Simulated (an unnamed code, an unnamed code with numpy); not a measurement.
# Band extrema and thermoelectric coefficients of SiO2, part 2 of 2

How do electrons and holes move in SiO2? Find the band edges, their curvature and the transport coefficients against doping.

unnamed code; DFT PBEsol, scalar-relativistic, plane waves, PAW; PAW set soft_1.

So far, gap on the ground-state mesh (eV): step 2 (a first look on a coarse mesh) 5.24; step 3 (relaxing cell and atoms, k-mesh 6×4×4, smearing width 0.02 eV) 5.64; step 8 (k-mesh 6×4×4, smearing width 0.01 eV, other band count) 5.64.

### 9. Boltzmann transport at constant relaxation time

Boltzmann transport with one relaxation time: doping only moves the chemical potential, and τ drops out of the Seebeck and Hall coefficients.

This step: DFT PBEsol, scalar-relativistic, plane waves, PAW; PAW set soft_1 (unnamed code with numpy post-processing).

Numbers from this step:

```
hole density-of-states mass at 300 K     : 1.99 m_e, all valleys
electron density-of-states mass at 300 K : 0.412 m_e, all valleys; rough where light
gap used                                 : 5.638 eV
```

Rigid bands, constant relaxation time; rows that the mesh does not resolve are left out. Transport, by row, the first 40 of 47 rows:

```
T (K)  doping (cm^-3, + holes)  mu - E_VBM (eV)  S x (uV/K)  S y (uV/K)  S z (uV/K)  sigma/tau x (1/(Ω m s))  sigma/tau y (1/(Ω m s))  sigma/tau z (1/(Ω m s))  kappa_e/tau x (W/(m K s))  kappa_e/tau y (W/(m K s))  kappa_e/tau z (W/(m K s))  S² sigma/tau x (W/(m K² s))  S² sigma/tau y (W/(m K² s))  S² sigma/tau z (W/(m K² s))  R_H, B along z (cm³/C)  Lorenz number (1e-8 V²/K²)  conductivity mass (m_e)  minority/majority carriers  mean S with tau ~ 1/DOS (uV/K)
  300                 -1.00e21            6.379         -17       -11.8       -14.6                  4.85e19                  4.42e19                  5.03e19                    3.46e14                    3.22e14                    3.73e14                      1.40e10                       6.19e9                      1.07e10                -0.00625                        2.43                    0.591                   4.80e-109                            -4.2
  300                 -3.00e20            6.004       -28.6       -29.5       -29.9                  1.63e19                  1.74e19                  1.84e19                    1.17e14                    1.24e14                    1.33e14                      1.33e10                      1.52e10                      1.65e10                 -0.0208                        2.39                    0.487                   3.20e-102                           -14.1
  300                 -1.00e20             5.82       -54.8         -59       -57.7                  6.11e18                  6.18e18                  6.66e18                    4.22e13                    4.28e13                    4.61e13                      1.84e10                      2.15e10                      2.22e10                 -0.0625                        2.31                    0.446                    1.20e-98                           -36.3
  300                 -1.00e19            5.662      -187.8      -193.5      -191.9                  6.84e17                  6.29e17                  6.96e17                    3.91e12                    3.72e12                    4.09e12                      2.41e10                      2.36e10                      2.57e10                  -0.623                        1.94                    0.421                    5.30e-95                          -151.9
  300                 -3.00e18            5.622      -284.1      -289.7      -287.8                  2.08e17                  1.89e17                  2.10e17                    1.14e12                    1.08e12                    1.19e12                      1.68e10                      1.58e10                      1.74e10                   -2.08                        1.87                    0.418                    8.40e-94                          -243.3
  300                 -1.00e18            5.591      -376.5      -382.1      -380.1                  6.95e16                  6.29e16                  7.00e16                    3.76e11                    3.55e11                    3.93e11                       9.85e9                       9.18e9                      1.01e10                   -6.23                        1.85                    0.418                    8.40e-93                          -334.1
  300                 -1.00e17             5.53      -573.8      -579.4      -577.4                  6.96e15                  6.29e15                  7.01e15                    3.75e10                    3.53e10                    3.91e10                       2.29e9                       2.11e9                       2.34e9                   -62.3                        1.84                    0.417                    8.80e-91                          -530.8
  300                  1.00e17           0.1695       767.6       796.1       805.1                  6.78e15                  4.74e14                  6.11e14                    3.18e10                     3.17e9                     3.92e9                       4.00e9                       3.01e8                       3.96e8                    61.4                        1.65                     1.07                    8.80e-91                             714
  300                  1.00e18           0.1098       569.3       597.8       606.8                  6.78e16                  4.74e15                  6.11e15                    3.18e11                    3.17e10                    3.92e10                      2.20e10                       1.69e9                       2.25e9                    6.14                        1.65                     1.08                    8.80e-93                           515.7
  300                  3.00e18           0.0812       474.9       503.4       512.5                  2.03e17                  1.42e16                  1.83e16                    9.53e11                    9.53e10                    1.18e11                      4.57e10                       3.60e9                       4.82e9                    2.05                        1.65                     1.08                    9.70e-94                           421.4
  300                  1.00e19           0.0493         372       400.8       409.8                  6.71e17                  4.73e16                  6.11e16                    3.17e12                    3.19e11                    3.92e11                      9.29e10                       7.60e9                      1.03e10                   0.613                        1.66                     1.08                    8.50e-95                           318.8
  300                  3.00e19           0.0188       279.9       309.2       317.9                  1.97e18                  1.41e17                  1.84e17                    9.47e12                    9.67e11                    1.18e12                      1.55e11                      1.35e10                      1.86e10                   0.204                        1.69                      1.1                    8.70e-96                           227.3
  300                  1.00e20          -0.0194       184.3       215.9       222.5                  6.16e18                  4.61e17                  6.15e17                    3.11e13                    3.34e12                    4.01e12                      2.09e11                      2.15e10                      3.04e10                  0.0607                        1.77                     1.17                    6.00e-97                           133.6
  300                  3.00e20          -0.0656       109.3       149.6       145.6                  1.58e19                  1.33e18                  1.85e18                    8.79e13                    1.07e13                    1.28e13                      1.88e11                      2.97e10                      3.93e10                  0.0198                        1.96                     1.34                    3.30e-98                            61.3
  300                  1.00e21           -0.141        54.2       114.8        94.7                  3.55e19                  4.56e18                  5.71e18                    2.35e14                    3.73e13                    4.96e13                      1.04e11                      6.01e10                      5.13e10                 0.00576                        2.34                     1.85                   5.40e-100                             3.7
  600                 -1.00e21            6.375       -31.9         -24       -28.1                  4.80e19                  4.39e19                  5.03e19                    6.91e14                    6.32e14                    7.25e14                      4.87e10                      2.53e10                      3.97e10                -0.00629                         2.4                    0.594                    7.70e-55                            -8.6
  600                 -3.00e20            5.997       -57.8       -56.6       -57.4                  1.61e19                  1.71e19                  1.82e19                    2.26e14                    2.31e14                    2.50e14                      5.39e10                      5.48e10                      6.00e10                 -0.0208                        2.29                    0.492                    3.80e-51                           -30.6
  600                 -1.00e20            5.807      -104.4      -109.3        -108                  5.96e18                  6.10e18                  6.55e18                    7.58e13                    7.69e13                    8.30e13                      6.49e10                      7.28e10                      7.64e10                 -0.0626                        2.11                    0.454                    4.50e-49                           -73.3
  600                 -3.00e19            5.688      -183.9      -190.7      -188.8                  1.90e18                  1.86e18                  2.02e18                    2.19e13                    2.19e13                    2.37e13                      6.42e10                      6.77e10                      7.21e10                  -0.208                        1.94                    0.438                    1.50e-47                          -146.8
  600                 -1.00e19            5.614      -270.5      -277.8      -275.7                  6.47e17                  6.23e17                  6.81e17                    7.12e12                    7.08e12                    7.68e12                      4.73e10                      4.81e10                      5.17e10                  -0.625                        1.87                    0.433                    1.90e-46                          -230.3
  600                 -3.00e18            5.545      -371.3      -378.7      -376.6                  1.96e17                  1.87e17                  2.05e17                    2.11e12                    2.10e12                    2.28e12                      2.70e10                      2.68e10                      2.90e10                   -2.08                        1.84                    0.432                    2.40e-45                          -329.6
  600                 -1.00e18            5.486      -465.1      -472.6      -470.4                  6.53e16                  6.24e16                  6.83e16                    7.03e11                    6.97e11                    7.56e11                      1.41e10                      1.39e10                      1.51e10                   -6.25                        1.83                    0.431                    2.20e-44                          -422.9
  600                 -1.00e17            5.367      -663.1      -670.6      -668.4                  6.54e15                  6.24e15                  6.84e15                    7.02e10                    6.96e10                    7.55e10                       2.88e9                       2.81e9                       3.05e9                   -62.5                        1.83                    0.431                    2.30e-42                          -620.8
  600                  1.00e17           0.4085         873       949.1       957.2                  4.28e15                  4.55e14                  6.05e14                    4.22e10                     7.39e9                    1.17e10                       3.26e9                       4.10e8                       5.54e8                    59.9                        1.91                     1.58                    2.30e-42                           808.2
  600                  1.00e18           0.2894       674.6       750.7       758.8                  4.28e16                  4.55e15                  6.05e15                    4.22e11                    7.39e10                    1.17e11                      1.95e10                       2.56e9                       3.48e9                    5.99                        1.91                     1.58                    2.30e-44                           609.8
  600                  3.00e18           0.2325         580       656.2       664.3                  1.28e17                  1.36e16                  1.81e16                    1.27e12                    2.22e11                    3.50e11                      4.31e10                       5.88e9                       8.01e9                       2                        1.92                     1.59                    2.50e-45                           515.3
  600                  1.00e19           0.1699       476.7       552.9         561                  4.26e17                  4.55e16                  6.05e16                    4.22e12                    7.38e11                    1.17e12                      9.67e10                      1.39e10                      1.90e10                   0.598                        1.92                     1.59                    2.20e-46                           411.8
  600                  3.00e19           0.1121       383.1       459.6       467.7                  1.26e18                  1.36e17                  1.81e17                    1.26e13                    2.21e12                    3.51e12                      1.85e11                      2.88e10                      3.97e10                   0.199                        1.93                      1.6                    2.40e-47                             318
  600                  1.00e20           0.0465       283.1       360.5       368.6                  4.05e18                  4.53e17                  6.04e17                    4.16e13                    7.30e12                    1.17e13                      3.25e11                      5.89e10                      8.21e10                  0.0595                        1.98                     1.65                    2.10e-48                           217.3
  600                  3.00e20          -0.0189       198.6       277.5       286.5                  1.10e19                  1.36e18                  1.81e18                    1.21e14                    2.14e13                    3.54e13                      4.35e11                      1.04e11                      1.48e11                  0.0197                        2.08                     1.79                    1.90e-49                           130.4
  600                  1.00e21          -0.1047       125.2       200.6       218.4                  2.82e19                  4.54e18                  5.99e18                    3.59e14                    6.50e13                    1.14e14                      4.41e11                      1.82e11                      2.86e11                 0.00585                        2.32                     2.19                    1.10e-50                            48.4
  900                 -1.00e21            6.367       -46.9         -37         -42                  4.76e19                  4.35e19                  4.99e19                    1.01e15                    9.20e14                    1.05e15                      1.05e11                      5.96e10                      8.78e10                 -0.0063                        2.35                      0.6                    1.50e-36                           -13.7
  900                 -3.00e20            5.985       -85.4         -82       -83.9                  1.60e19                  1.67e19                  1.79e19                    3.24e14                    3.18e14                    3.51e14                      1.17e11                      1.12e11                      1.26e11                 -0.0209                        2.18                    0.501                    7.10e-34                           -47.9
  900                 -1.00e20            5.785        -145      -148.2      -147.7                  5.80e18                  5.96e18                  6.40e18                    1.07e14                    1.05e14                    1.15e14                      1.22e11                      1.31e11                      1.40e11                 -0.0627                           2                    0.465                    2.80e-32                          -105.4
  900                 -3.00e19            5.645      -233.2      -238.7      -237.4                  1.82e18                  1.82e18                  1.97e18                    3.11e13                    3.07e13                    3.35e13                      9.89e10                      1.04e11                      1.11e11                  -0.209                        1.88                    0.452                    5.70e-31                          -190.6
  900                 -1.00e19            5.546        -323      -329.2      -327.6                  6.16e17                  6.11e17                  6.62e17                    1.02e13                    1.01e13                    1.10e13                      6.42e10                      6.62e10                      7.11e10                  -0.627                        1.84                    0.448                    6.10e-30                            -279
  900                 -3.00e18            5.447        -425      -431.4      -429.8                  1.86e17                  1.84e17                  1.99e17                    3.05e12                    3.01e12                    3.29e12                      3.35e10                      3.42e10                      3.68e10                   -2.09                        1.83                    0.446                    7.30e-29                          -380.4
  900                 -1.00e18            5.361      -519.1      -525.6        -524                  6.20e16                  6.12e16                  6.65e16                    1.02e12                    1.00e12                    1.09e12                      1.67e10                      1.69e10                      1.82e10                   -6.26                        1.82                    0.446                    6.70e-28                          -474.4
  900                 -1.00e17            5.181      -717.3      -723.9      -722.2                  6.20e15                  6.12e15                  6.65e15                    1.01e11                    1.00e11                    1.09e11                       3.19e9                       3.21e9                       3.47e9                   -62.6                        1.82                    0.445                    6.70e-26                          -672.5
  900                  1.00e17           0.6864       959.9        1036        1064                  2.75e15                  4.24e14                  6.17e14                    4.71e10                     8.37e9                    1.46e10                       2.53e9                       4.55e8                       6.99e8                    58.3                        2.05                     2.23                    6.70e-26                           877.8
```

Mean of the diagonal. The Seebeck coefficient by p-type doping:

| p-type doping (cm^-3) | 300 K (μV/K) | 600 K (μV/K) | 900 K (μV/K) |
| --- | --- | --- | --- |
| 1.0e17 | 790 | 926 | 1020 |
| 1.0e18 | 591 | 728 | 822 |
| 3.0e18 | 497 | 634 | 727 |
| 1.0e19 | 394 | 530 | 624 |
| 3.0e19 | 302 | 437 | 529 |
| 1.0e20 | 208 | 337 | 428 |
| 3.0e20 | 135 | 254 | 338 |
| 1.0e21 | 87.9 | 181 | 249 |

The density of states has structure finer than the step of the table below, so its rows give means over 0.25 eV, whole bins alone (the curve runs from -1.5 to 7.1 eV). Peaks (eV: height): -0.420: 12.2.

Density of states against energy, zero at the valence-band maximum; means over each step:

| energy (eV) | density of states (states/eV/cell) |
| --- | --- |
| -1.25 | 5.03 |
| -1.00 | 4.87 |
| -0.75 | 6.38 |
| -0.50 | 9.69 |
| -0.25 | 4.05 |
| 0.00 | 0.268 |
| 0.25 | 0 |
| 0.50 | 0 |
| 0.75 | 0 |
| 1.00 | 0 |
| 1.25 | 0 |
| 1.50 | 0 |
| 1.75 | 0 |
| 2.00 | 0 |
| 2.25 | 0 |
| 2.50 | 0 |
| 2.75 | 0 |
| 3.00 | 0 |
| 3.25 | 0 |
| 3.50 | 0 |
| 3.75 | 0 |
| 4.00 | 0 |
| 4.25 | 0 |
| 4.50 | 0 |
| 4.75 | 0 |
| 5.00 | 0 |
| 5.25 | 0 |
| 5.50 | 2.5e-4 |
| 5.75 | 0.0548 |
| 6.00 | 0.124 |
| 6.25 | 0.186 |
| 6.50 | 0.265 |
| 6.75 | 0.359 |

Settings: bands on 10×8×10 points, 1142 star functions (5 a point), sums on 60×48×55; no shift of the gap.

The thermal density-of-states mass of electrons, 0.41 mₑ, agrees with 0.41 mₑ from the curvature and the valley count.

### 10. What came out

```yaml
gap: 5.638 eV, direct
valence_band_maximum: Γ
conduction_band_minimum: Γ
electron_masses_m: 0.39, 0.416, 0.418
hole_masses_m: 0.395, 4.02, 5.15
seebeck_coefficient_at_300_k_n_type_1e19_cm_minus3_x_y_z: -188, -194, -192 µV/K
seebeck_coefficient_at_300_k_p_type_1e19_cm_minus3_x_y_z: 372, 401, 410 µV/K
```

What this shows: SiO2 has a direct gap of 5.64 eV at this level, from Γ to Γ, with conductivity masses of 0.41 mₑ (from the curvature) for electrons and 1.0 mₑ for holes. The conduction valley is nearly isotropic. At 1e20 cm⁻³ and 300 K the power factor over τ is larger for holes, by a factor of 4.2; equal relaxation times are assumed, which favours heavy bands. Between 1e17 and 1e18 cm⁻³ the Seebeck coefficient of holes falls by 198 µV/K, the (k/e) ln 10 = 198 µV/K a decade of a non-degenerate gas. Semilocal functionals usually give gaps that are too small, and light masses that are too light along with them. The PAW files were made for PBE, whichever functional acts on the valence electrons.

Measured cost of this study's runs, whether or not they are used above (unnamed code, PBEsol, SiO2, 12 atoms, cutoff 600 eV), all on 4 threads of Arm Neoverse V2, shared host:

| run | k-mesh | dense mesh | runs | wall time |
| --- | --- | --- | --- | --- |
| SCF | 4×4×4 | – | 1 | 2.5 s |
| cell relaxation | 6×4×4 | – | 2 | 18 to 19 s each |
| SCF, dense-mesh levels and bands, from a saved state | 6×4×4 | 10×8×10 | 1 | 19 s |
| SCF and states at listed k-points, from a saved state | 6×4×4 | – | 3 | 4.4 to 14 s each |

Each time is that of one step. Some steps read the files of earlier runs, which need not all be listed here.

[Launcher and loader lines and one remark on files are left out of these logs.]

[Logs are printed without paths, hosts, clocks, repeated set-up lines and the standing remarks that a program may print on its own settings, such as how far it seeks lower states.]

[Hosts, paths, dates, database ids (printed as entryN), source tags and the programs' standing remarks are cut or masked in the printed files.]
